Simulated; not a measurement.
Entries from a set of simulations; values are calculated unless marked as measured.

### Phonon-limited resistivity of Dy (P6_3/mmc)

Symmetry: P6_3/mmc, No. 194, hexagonal system. Conventional cell: a = 3.612 Å, b = 3.612 Å, c = 5.601 Å, α = 90.00°, β = 90.00°, γ = 120.00°. Nearest to Dy lie 12 Dy at 3.49 to 3.61 Å.

```xyz
2
Lattice="3.6119 0.0000 0.0000 -1.8059 3.1280 0.0000 0.0000 0.0000 5.6012" Properties=species:S:1:pos:R:3 pbc="T T T"
Dy    0.0000    2.0853    1.4003
Dy    1.8059    1.0427    4.2009
```

```
method                                          : DFT PBE, scalar-relativistic, plane waves, norm-conserving pseudopotentials, 4f of the trivalent lanthanide in the core
program                                         : unnamed code
settings of one run                             : cutoff 625.862 eV, 12×12×6 k-mesh, Methfessel-Paxton occupations, smearing width 0.2 eV, 18×18×12 scattering mesh, 3×3×2 q-mesh
cost                                            : 8 runs, 19 min in all on 4 threads of Arm Neoverse V1, shared host (the runs of this entry)
notes                                           : This run has no spin polarisation, although Dy can carry a moment. The resistivity is not converged: the component that moves most changes by 10 % between the two finest meshes at 300 K. At 800 K the mean free path from ρℓ/ρ falls to about 0.65 nm in the direction where it is shortest, a few atomic spacings, where real metals begin to saturate below the Boltzmann values. In the run quoted no mode is imaginary at the wavevectors of the 3×3×2 mesh; wavevectors off that mesh are interpolated. Only scattering by harmonic phonons counts; impurities, grain boundaries and thermal expansion are left out.
run                                             : PBE, q 3×3×2, k 12×12×6, scattering 18×18×12
coupling constant λ                             : 0.784
log mean phonon energy ħω_log                   : 7.91 meV
states at the Fermi level                       : 1.86 states/eV/spin/cell
resistivity at 300 K                            : 72.4, 72.4, 34.8 μΩ cm (xx, yy, zz)
Drude plasma energy                             : 3.69, 3.69, 5.35 eV (xx, yy, zz)
resistivity times mean free path                : 13.4, 13.4, 6.26 × 10⁻¹⁶ Ω m² (xx, yy, zz)
Hall coefficient at 300 K                       : -1.4, -1.4, -31 (field along x, y, z) × 10⁻¹¹ m³/C
change between its two finest scattering meshes : λ 3 %, resistivity at 300 K 10 %
time of that run                                : 7 min
```

On the last rung that gave a resistivity at the base settings (q 3×3×2, k 12×12×6, scattering 18×18×12), Dy (P6_3/mmc) has λ = 0.78 and a phonon-limited resistivity of 59.9 μΩ cm at 300 K. Spin-disorder or residual scattering, left out here, can add to the phonon part.

[Logs are printed without paths, hosts, clocks, repeated set-up lines and the standing remarks that a program may print on its own settings, such as how far it seeks lower states.]

[Hosts, paths, dates, database ids (printed as entryN), source tags and the programs' standing remarks are cut or masked in the printed files.]
